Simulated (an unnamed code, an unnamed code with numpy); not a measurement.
# CdBr2: photoexcited carriers and the lattice, part 2 of 2

Wanted: the softening of CdBr2 under strong photoexcitation. The cell was relaxed beforehand at this level; its volume lies 3.6 % under that of the starting entry.

unnamed code; DFT LDA, scalar-relativistic, plane waves, PAW.

So far. Step 3 (Ground state, excited electrons 0 e/cell): At this level the gap is 2.61 eV on the k-mesh of the self-consistent run, which can miss the band edges. The relaxed cell has a = 3.913, c = 18.347 Å (conventional setting).

The database entry behind the starting cell has ideal inner coordinates that were not refined, so it need not match the best structure at ambient conditions.

**4. Phonons, excited electrons 0 e/cell**

The force constants come from forces on displaced atoms.

File input.yaml:

```yaml
crystal:
  lattice:
    - [1.9563125463, 1.1294775752, 6.1156206312]
    - [-1.9563125463, 1.1294775752, 6.1156206312]
    - [0.0, -2.2589551505, 6.1156206312]
  atoms:
    - { symbol: Cd, position: [1.0, 0.0, 0.0] }
    - { symbol: Br, position: [0.2492492389, 0.2492492389, 0.2492492389] }
    - { symbol: Br, position: [0.7507507611, 0.7507507611, 0.7507507611] }
kpoints:
  mp_grid: { grid: [12, 12, 12] }
hamiltonian:
  xc: lda
scf:
  occupations: { method: fermi_dirac, width: 0.1 }
  n_extra_bands: 9
output:
  eigenvalues: true
phonons:
  method: fd
  supercell: [1, 1, 1]
```

Command:

```bash
$ dft run input.yaml --threads 4 --pin off --max-ram 8192MiB --backend cpu --events-out ev --progress --plain --runs-dir out
```

Numbers of over 12 decimals in the logs are rounded to 6 here.

The log of the run:

```text
[...]
Crystal: 3 atoms, lattice volume = 81.079 Å³
Basis set: ecut = 420 eV, 1623 PW (Γ)
Bands: 26, of which v1, the nominal top of the filled ones, is band 17 counted from 1 (16 counted from 0)
Symmetry: 12 space group operations
k-points: 189 of 1728
[...]
SCF iter   1: F=—  HF=-13508.076937 eV  |F-HF|=—  |Δ(HF+E_count)|=         —  Δρ=6.70e-3  dr2=2.52e-2  ethr=1.77e-3  ⟨swp⟩=6.0  Hψ=23660  notcnv=0  defer=119
[...]
SCF iter   8: F=-13508.069399 eV  HF=-13508.069399 eV  |F-HF|=3.64e-11  |Δ(HF+E_count)|=  8.48e-10  Δρ=1.97e-7  dr2=5.80e-11  ethr=1.00e-12  ⟨swp⟩=9.7  Hψ=25373  notcnv=0
SCF 1 converged in 8 iterations: F = -13508.069399 eV  dr2 = 5.80e-11
[...]
Symmetry: 2 space group operations
k-points: 476 of 1728 (time reversal used)
[...]
SCF iter   7: F=-13508.069385 eV  HF=-13508.069385 eV  |F-HF|=3.64e-12  |Δ(HF+E_count)|=  2.91e-11  Δρ=8.33e-8  dr2=5.14e-12  ethr=1.00e-12  ⟨swp⟩=5.9  Hψ=59158  notcnv=0
SCF 2 converged in 7 iterations: F = -13508.069385 eV  dr2 = 5.14e-12
[...]
SCF iter   7: F=-13508.069390 eV  HF=-13508.069390 eV  |F-HF|=1.09e-11  |Δ(HF+E_count)|=  9.09e-12  Δρ=4.15e-8  dr2=1.75e-12  ethr=1.00e-12  ⟨swp⟩=6.1  Hψ=49736  notcnv=0
SCF 3 converged in 7 iterations: F = -13508.069390 eV  dr2 = 1.75e-12
[...]
SCF iter   4: F=-13508.069389 eV  HF=-13508.069389 eV  |F-HF|=0.00e0  |Δ(HF+E_count)|=  3.64e-12  Δρ=3.65e-8  dr2=7.64e-13  ethr=1.00e-12  ⟨swp⟩=6.0  Hψ=49261  notcnv=0
SCF 4 converged in 4 iterations: F = -13508.069389 eV  dr2 = 7.64e-13
SCF converged after 8 iterations
Free energy (F): -13508.069399 eV
[...]
Internal energy: -13508.069399 eV  (E = F + TS)
E sigma→0 (E₀):  -13508.069399 eV
Entropy (-TS):   -0.000000 eV (-0.000 meV/atom)
Fermi energy:    6.386051 eV
[...]
--- Forces (eV/Å), atoms counted from 1 ---
  atom   1  Cd     0.00000000    -0.00000000     0.00000000
  atom   2  Br     0.00000000    -0.00000000     0.00026270
  atom   3  Br     0.00000000     0.00000000    -0.00026270
  max |Σ_I F_I| component: 5.42e-20 eV/Å
--- Band table (eV; the first three rows and the last of 189) ---
  k-point 0: bands = [... 13 lower, 4.2672, 4.5910, 4.6057, 4.6057, 7.4372, 9.8180, 12.6140, 12.6140, ... 5 higher]
  k-point 1: bands = [... 13 lower, 4.1982, 4.3105, 4.5832, 4.6557, 7.7983, 10.1213, 12.2031, 12.7509, ... 5 higher]
  k-point 2: bands = [... 13 lower, 3.7571, 4.0104, 4.5287, 4.6006, 8.5163, 10.7243, 11.7517, 13.0953, ... 5 higher]
  k-point 188: bands = [... 13 lower, 4.0957, 4.0957, 4.7697, 4.7697, 8.9536, 9.9099, 12.9217, 12.9217, ... 5 higher]
--- Phonons: 3 displaced members + reference (amplitude 0.0025 Å, Σ member SCF iterations 18) ---
  symmetry images taken by strict's conditions (phonons.symmetry_images: auto; settled by no image being taken that strict refuses)
  ASR residual: 6.706e-4 → 0.000e0 eV/Å²; symmetrization residual: 3.920e-5 eV/Å²
  largest component of a force at the reference: 2.6e-4 eV/Å
  ASR residual per site (eV/Å²): 6.71e-4 1.28e-4 1.28e-4
  Γ frequencies (cm⁻¹): 0.00 0.00 0.00 81.84 81.84 117.43 117.43 149.80 165.22
  density of states and harmonic sums: on the 19×19×19 q-mesh, interpolated from the force constants of a 1×1×1 supercell (no non-analytic term)
  largest difference from the sums on the solved wave vectors: F 6.65e-1 eV, S 9.24e-4 and C_V 2.58e-4 eV/K
  zero-point energy: 0.052960 eV/cell   skipped modes (ω ≤ 0): 3   left out of the sums: 4.86e-5 of the cell's modes: C_V's classical limit lies that fraction below 3 k_B per atom; for a crystal, a wire or a layer, F and S can be off by more, and a phonons.interpolated_qmesh denser along its periods is the remedy for the sampling
```

It took 42 s on 4 threads of Arm Neoverse V2, shared host; peak memory 1.2 GiB.

Numbers from this step:

| Quantity | Value |
| --- | --- |
| point group | -3m |

**5. Self-consistent run, excited carriers**

Edit input.yaml of step 4 so:

```diff
@@ -14,8 +14,8 @@
 scf:
-  occupations: { method: fermi_dirac, width: 0.1 }
+  occupations: { method: fermi_dirac, width: 0.1, conduction_electrons: 0.03 }
   n_extra_bands: 9
 output:
+  forces: true
+  stress: true
   eigenvalues: true
-phonons:
-  method: fd
-  supercell: [1, 1, 1]
+  populations: true
```

The log of the run:

```text
[...]
Crystal: 3 atoms, lattice volume = 81.079 Å³
Basis set: ecut = 420 eV, 1623 PW (Γ), FFT grids on a1−a3, a2−a3, a3
Bands: 27, of which v1, the nominal top of the filled ones, is band 17 counted from 1 (16 counted from 0)
Symmetry: 12 space group operations
[...]
k-points: 189 of 1728
[...]
k-point 2: bands = [... 13 lower, 3.7484, 4.0012, 4.5192, 4.5887, 8.5129, 10.7236, 11.7500, 13.0953, ... 6 higher]
  k-point 188: bands = [... 13 lower, 4.0857, 4.0857, 4.7603, 4.7603, 8.9508, 9.9085, 12.9229, 12.9229, ... 6 higher]
--- Löwdin populations: 3 sites ---
  site symbol       q [e]
     0     Cd     18.7790
     1     Br      7.4992
     2     Br      7.4992
  spilling = 0.006544 (of n_electrons = 34.000000)
[key lines of the parts left out:]
SCF converged after 9 iterations
Free energy (F): -13507.992246 eV
Fermi energy:    6.497468 (holes 5.069134, electrons 7.925801) eV
P = ⅓ Tr σ = 0.1914 GPa (1.914 kbar)
```

Elapsed: 5.4 s, on 4 threads; peak memory 0.55 GiB; 21 s of CPU time.

**6. Phonons, excited electrons 0.03 e/cell**

Edit input.yaml of step 5 so:

```diff
@@ -17,5 +17,5 @@
 output:
-  forces: true
-  stress: true
   eigenvalues: true
-  populations: true
+phonons:
+  method: fd
+  supercell: [1, 1, 1]
```

The log of the run:

```text
[...]
Crystal: 3 atoms, lattice volume = 81.079 Å³
Basis set: ecut = 420 eV, 1623 PW (Γ)
Bands: 27, of which v1, the nominal top of the filled ones, is band 17 counted from 1 (16 counted from 0)
Symmetry: 12 space group operations
k-points: 189 of 1728
[...]
SCF iter   1: F=—  HF=-13509.480215 eV  |F-HF|=—  |Δ(HF+E_count)|=         —  Δρ=5.62e-2  dr2=4.74e0  ethr=3.10e-3  ⟨swp⟩=5.9  Hψ=24501  notcnv=0  defer=204
[...]
k-point 188: bands = [... 13 lower, 4.0857, 4.0857, 4.7603, 4.7603, 8.9508, 9.9085, 12.9229, 12.9229, ... 6 higher]
[...]
ASR residual: 8.672e-4 → 0.000e0 eV/Å²; symmetrization residual: 1.196e-4 eV/Å²
  largest component of a force at the reference: 4.0e-2 eV/Å
  ASR residual per site (eV/Å²): 7.49e-4 8.67e-4 8.67e-4
  Γ frequencies (cm⁻¹): 0.00 0.00 0.00 81.79 81.79 117.79 117.79 148.52 161.80
[...]
[key lines of the parts left out:]
SCF converged after 12 iterations
Free energy (F): -13507.992245 eV
Fermi energy:    6.497485 (holes 5.069147, electrons 7.925823) eV
```

The job ended after 47 s (4 threads; peak memory 1.3 GiB; 3.1 min of CPU time).

**7. Self-consistent run, excited carriers**

input.yaml, the sections that differ from step 6:

```yaml
scf:
  occupations: { method: fermi_dirac, width: 0.1, conduction_electrons: 0.12 }
  n_extra_bands: 9
output:
  forces: true
  stress: true
  eigenvalues: true
  populations: true
# crystal, kpoints, hamiltonian: as in step 6
# phonons: removed
```

The log of the run:

```text
[...]
Crystal: 3 atoms, lattice volume = 81.079 Å³
Basis set: ecut = 420 eV, 1623 PW (Γ), FFT grids on a1−a3, a2−a3, a3
Bands: 27, of which v1, the nominal top of the filled ones, is band 17 counted from 1 (16 counted from 0)
Symmetry: 12 space group operations
[...]
k-points: 189 of 1728
[...]
k-point 2: bands = [... 13 lower, 3.7222, 3.9728, 4.4904, 4.5511, 8.5031, 10.7229, 11.7479, 13.0990, ... 6 higher]
  k-point 188: bands = [... 13 lower, 4.0545, 4.0545, 4.7320, 4.7320, 8.9406, 9.9071, 12.9301, 12.9301, ... 6 higher]
--- Löwdin populations: 3 sites ---
  site symbol       q [e]
     0     Cd     18.8189
     1     Br      7.4773
     2     Br      7.4773
  spilling = 0.006664 (of n_electrons = 34.000000)
[key lines of the parts left out:]
SCF converged after 8 iterations
Free energy (F): -13507.708883 eV
Fermi energy:    6.562214 (holes 4.888928, electrons 8.235501) eV
P = ⅓ Tr σ = 0.6498 GPa (6.498 kbar)
```

Wall time 6.1 s (4 threads); peak memory 0.55 GiB.

Forces of up to 0.17 eV/Å remain, so this geometry is not at rest at this level.

**8. Phonons, excited electrons 0.12 e/cell**

Edit input.yaml of step 7 so:

```diff
@@ -17,5 +17,5 @@
 output:
-  forces: true
-  stress: true
   eigenvalues: true
-  populations: true
+phonons:
+  method: fd
+  supercell: [1, 1, 1]
```

The log of the run:

```text
[...]
Crystal: 3 atoms, lattice volume = 81.079 Å³
Basis set: ecut = 420 eV, 1623 PW (Γ)
Bands: 27, of which v1, the nominal top of the filled ones, is band 17 counted from 1 (16 counted from 0)
Symmetry: 12 space group operations
k-points: 189 of 1728
[...]
SCF iter   1: F=—  HF=-13509.250346 eV  |F-HF|=—  |Δ(HF+E_count)|=         —  Δρ=5.66e-2  dr2=4.92e0  ethr=3.10e-3  ⟨swp⟩=5.9  Hψ=24501  notcnv=0  defer=204
[...]
k-point 188: bands = [... 13 lower, 4.0545, 4.0545, 4.7320, 4.7320, 8.9406, 9.9071, 12.9301, 12.9301, ... 6 higher]
[...]
ASR residual: 8.092e-4 → 0.000e0 eV/Å²; symmetrization residual: 1.011e-4 eV/Å²
  largest component of a force at the reference: 1.7e-1 eV/Å
  ASR residual per site (eV/Å²): 8.09e-4 4.06e-4 4.06e-4
  Γ frequencies (cm⁻¹): 0.00 0.00 0.00 83.78 83.78 119.32 119.32 144.72 154.73
[...]
[key lines of the parts left out:]
SCF converged after 9 iterations
Free energy (F): -13507.708882 eV
Fermi energy:    6.562220 (holes 4.888933, electrons 8.235507) eV
```

Wall time 47 s (4 threads); peak memory 1.3 GiB.

**9. Self-consistent run, excited carriers**

input.yaml, the sections that differ from step 8:

```yaml
scf:
  occupations: { method: fermi_dirac, width: 0.1, conduction_electrons: 0.3 }
  n_extra_bands: 9
output:
  forces: true
  stress: true
  eigenvalues: true
  populations: true
# crystal, kpoints, hamiltonian: as in step 8
# phonons: removed
```

The log of the run:

```text
[...]
Crystal: 3 atoms, lattice volume = 81.079 Å³
Basis set: ecut = 420 eV, 1623 PW (Γ), FFT grids on a1−a3, a2−a3, a3
Bands: 27, of which v1, the nominal top of the filled ones, is band 17 counted from 1 (16 counted from 0)
Symmetry: 12 space group operations
[...]
k-points: 189 of 1728
[...]
k-point 2: bands = [... 13 lower, 3.6726, 3.9192, 4.4359, 4.4823, 8.4880, 10.7244, 11.7475, 13.1105, ... 6 higher]
  k-point 188: bands = [... 13 lower, 3.9951, 3.9951, 4.6788, 4.6788, 8.9253, 9.9072, 12.9486, 12.9486, ... 6 higher]
--- Löwdin populations: 3 sites ---
  site symbol       q [e]
     0     Cd     18.8980
     1     Br      7.4335
     2     Br      7.4335
  spilling = 0.006914 (of n_electrons = 34.000000)
[key lines of the parts left out:]
SCF converged after 9 iterations
Free energy (F): -13507.064285 eV
Fermi energy:    6.605731 (holes 4.719340, electrons 8.492122) eV
P = ⅓ Tr σ = 1.6825 GPa (16.825 kbar)
```

Elapsed: 6.1 s, on 4 threads; peak memory 0.55 GiB; 24 s of CPU time.

**10. Phonons, excited electrons 0.3 e/cell**

Edit input.yaml of step 9 so:

```diff
@@ -17,5 +17,5 @@
 output:
-  forces: true
-  stress: true
   eigenvalues: true
-  populations: true
+phonons:
+  method: fd
+  supercell: [1, 1, 1]
```

The log of the run:

```text
[...]
Crystal: 3 atoms, lattice volume = 81.079 Å³
Basis set: ecut = 420 eV, 1623 PW (Γ)
Bands: 27, of which v1, the nominal top of the filled ones, is band 17 counted from 1 (16 counted from 0)
Symmetry: 12 space group operations
k-points: 189 of 1728
[...]
SCF iter   1: F=—  HF=-13508.723844 eV  |F-HF|=—  |Δ(HF+E_count)|=         —  Δρ=5.74e-2  dr2=5.31e0  ethr=3.10e-3  ⟨swp⟩=5.9  Hψ=24501  notcnv=0  defer=204
[...]
k-point 188: bands = [... 13 lower, 3.9951, 3.9951, 4.6788, 4.6788, 8.9253, 9.9071, 12.9485, 12.9485, ... 6 higher]
[...]
ASR residual: 1.226e-3 → 0.000e0 eV/Å²; symmetrization residual: 5.107e-4 eV/Å²
  largest component of a force at the reference: 4.4e-1 eV/Å
  ASR residual per site (eV/Å²): 1.23e-3 2.14e-4 2.14e-4
  Γ frequencies (cm⁻¹): 0.00 0.00 0.00 86.79 86.79 122.56 122.56 136.57 145.43
[...]
[key lines of the parts left out:]
SCF converged after 11 iterations
Free energy (F): -13507.064284 eV
Fermi energy:    6.605691 (holes 4.719301, electrons 8.492081) eV
```

Run time: 47 s. Hardware: 4 threads; peak memory 1.3 GiB.

**11. The series**

This step: DFT LDA, scalar-relativistic, plane waves, PAW (unnamed code with numpy post-processing).

At the cell of the ground state; adiabatic phonons, no LO-TO term. Series, by row:

```tsv
x electrons a cell held in the conduction bands (e/cell)	carriers (cm^-3)	pressure change (GPa)	gap between the band sets (eV)	Fermi level - valence top (eV)	largest force component (eV/Å)	highest Γ mode (cm⁻¹)	lowest optical Γ mode (cm⁻¹)	lowest mode off Γ (cm⁻¹)
0	0	0	2.606	-	3.00e-4	165.2	81.8	-
0.03	3.70e20	0.192	2.615	-	0.0396	161.8	81.8	-
0.12	1.48e21	0.65	2.644	-	0.173	154.7	83.8	-
0.3	3.70e21	1.683	2.701	-	0.4402	145.4	86.8	-
```

Frequency against x electrons a cell held in the conduction bands:

```tsv
x electrons a cell held in the conduction bands (e/cell)	highest Γ mode (cm⁻¹)	lowest optical Γ mode (cm⁻¹)
0.000	165	81.8
0.030	162	81.8
0.120	155	83.8
0.300	145	86.8
```

**12. Summary of results**

```json
{
  "x electrons a cell held in the conduction bands (e/cell), first and last": "0 and 0.3",
  "carriers (cm^-3), first and last": "0 and 3.70e21",
  "pressure change (GPa), first and last": "0 and 1.683",
  "gap between the band sets (eV), first and last": "2.606 and 2.701",
  "largest force component (eV/Å), first and last": "3.00e-4 and 0.4402",
  "highest Γ mode (cm⁻¹), first and last": "165.2 and 145.4",
  "lowest optical Γ mode (cm⁻¹), first and last": "81.8 and 86.8"
}
```

What this shows: With 0.3 excited electrons a cell the highest zone-centre frequency falls by 12.0 %. The highest zone-centre frequency goes from 165 to 145 cm⁻¹ at the last point. At the last point the carriers raise the mean pressure on the clamped cell by 1.7 GPa. Frequencies are ranked by size, not followed by pattern, so where modes cross a single mode can soften far more than these figures show. In the members of the series only the zone centre was solved for the phonons. The ions stay at their ground-state places. The gap column is the Kohn–Sham value and leaves out the change in screened exchange among the carriers. Electrons and holes keep separate Fermi levels, as after a light pulse and before recombination. Spin–orbit coupling is left out, which can shift and split bands of the heavier elements. If the crystal is layered, the relaxed spacing and all that follows from it lack the dispersion forces that bind the layers.

[Launcher and loader lines and one remark on files are left out of these logs.]

[Logs are printed without paths, hosts, clocks, repeated set-up lines and the standing remarks that a program may print on its own settings, such as how far it seeks lower states.]

[Hosts, paths, dates, database ids (printed as entryN), source tags and the programs' standing remarks are cut or masked in the printed files.]
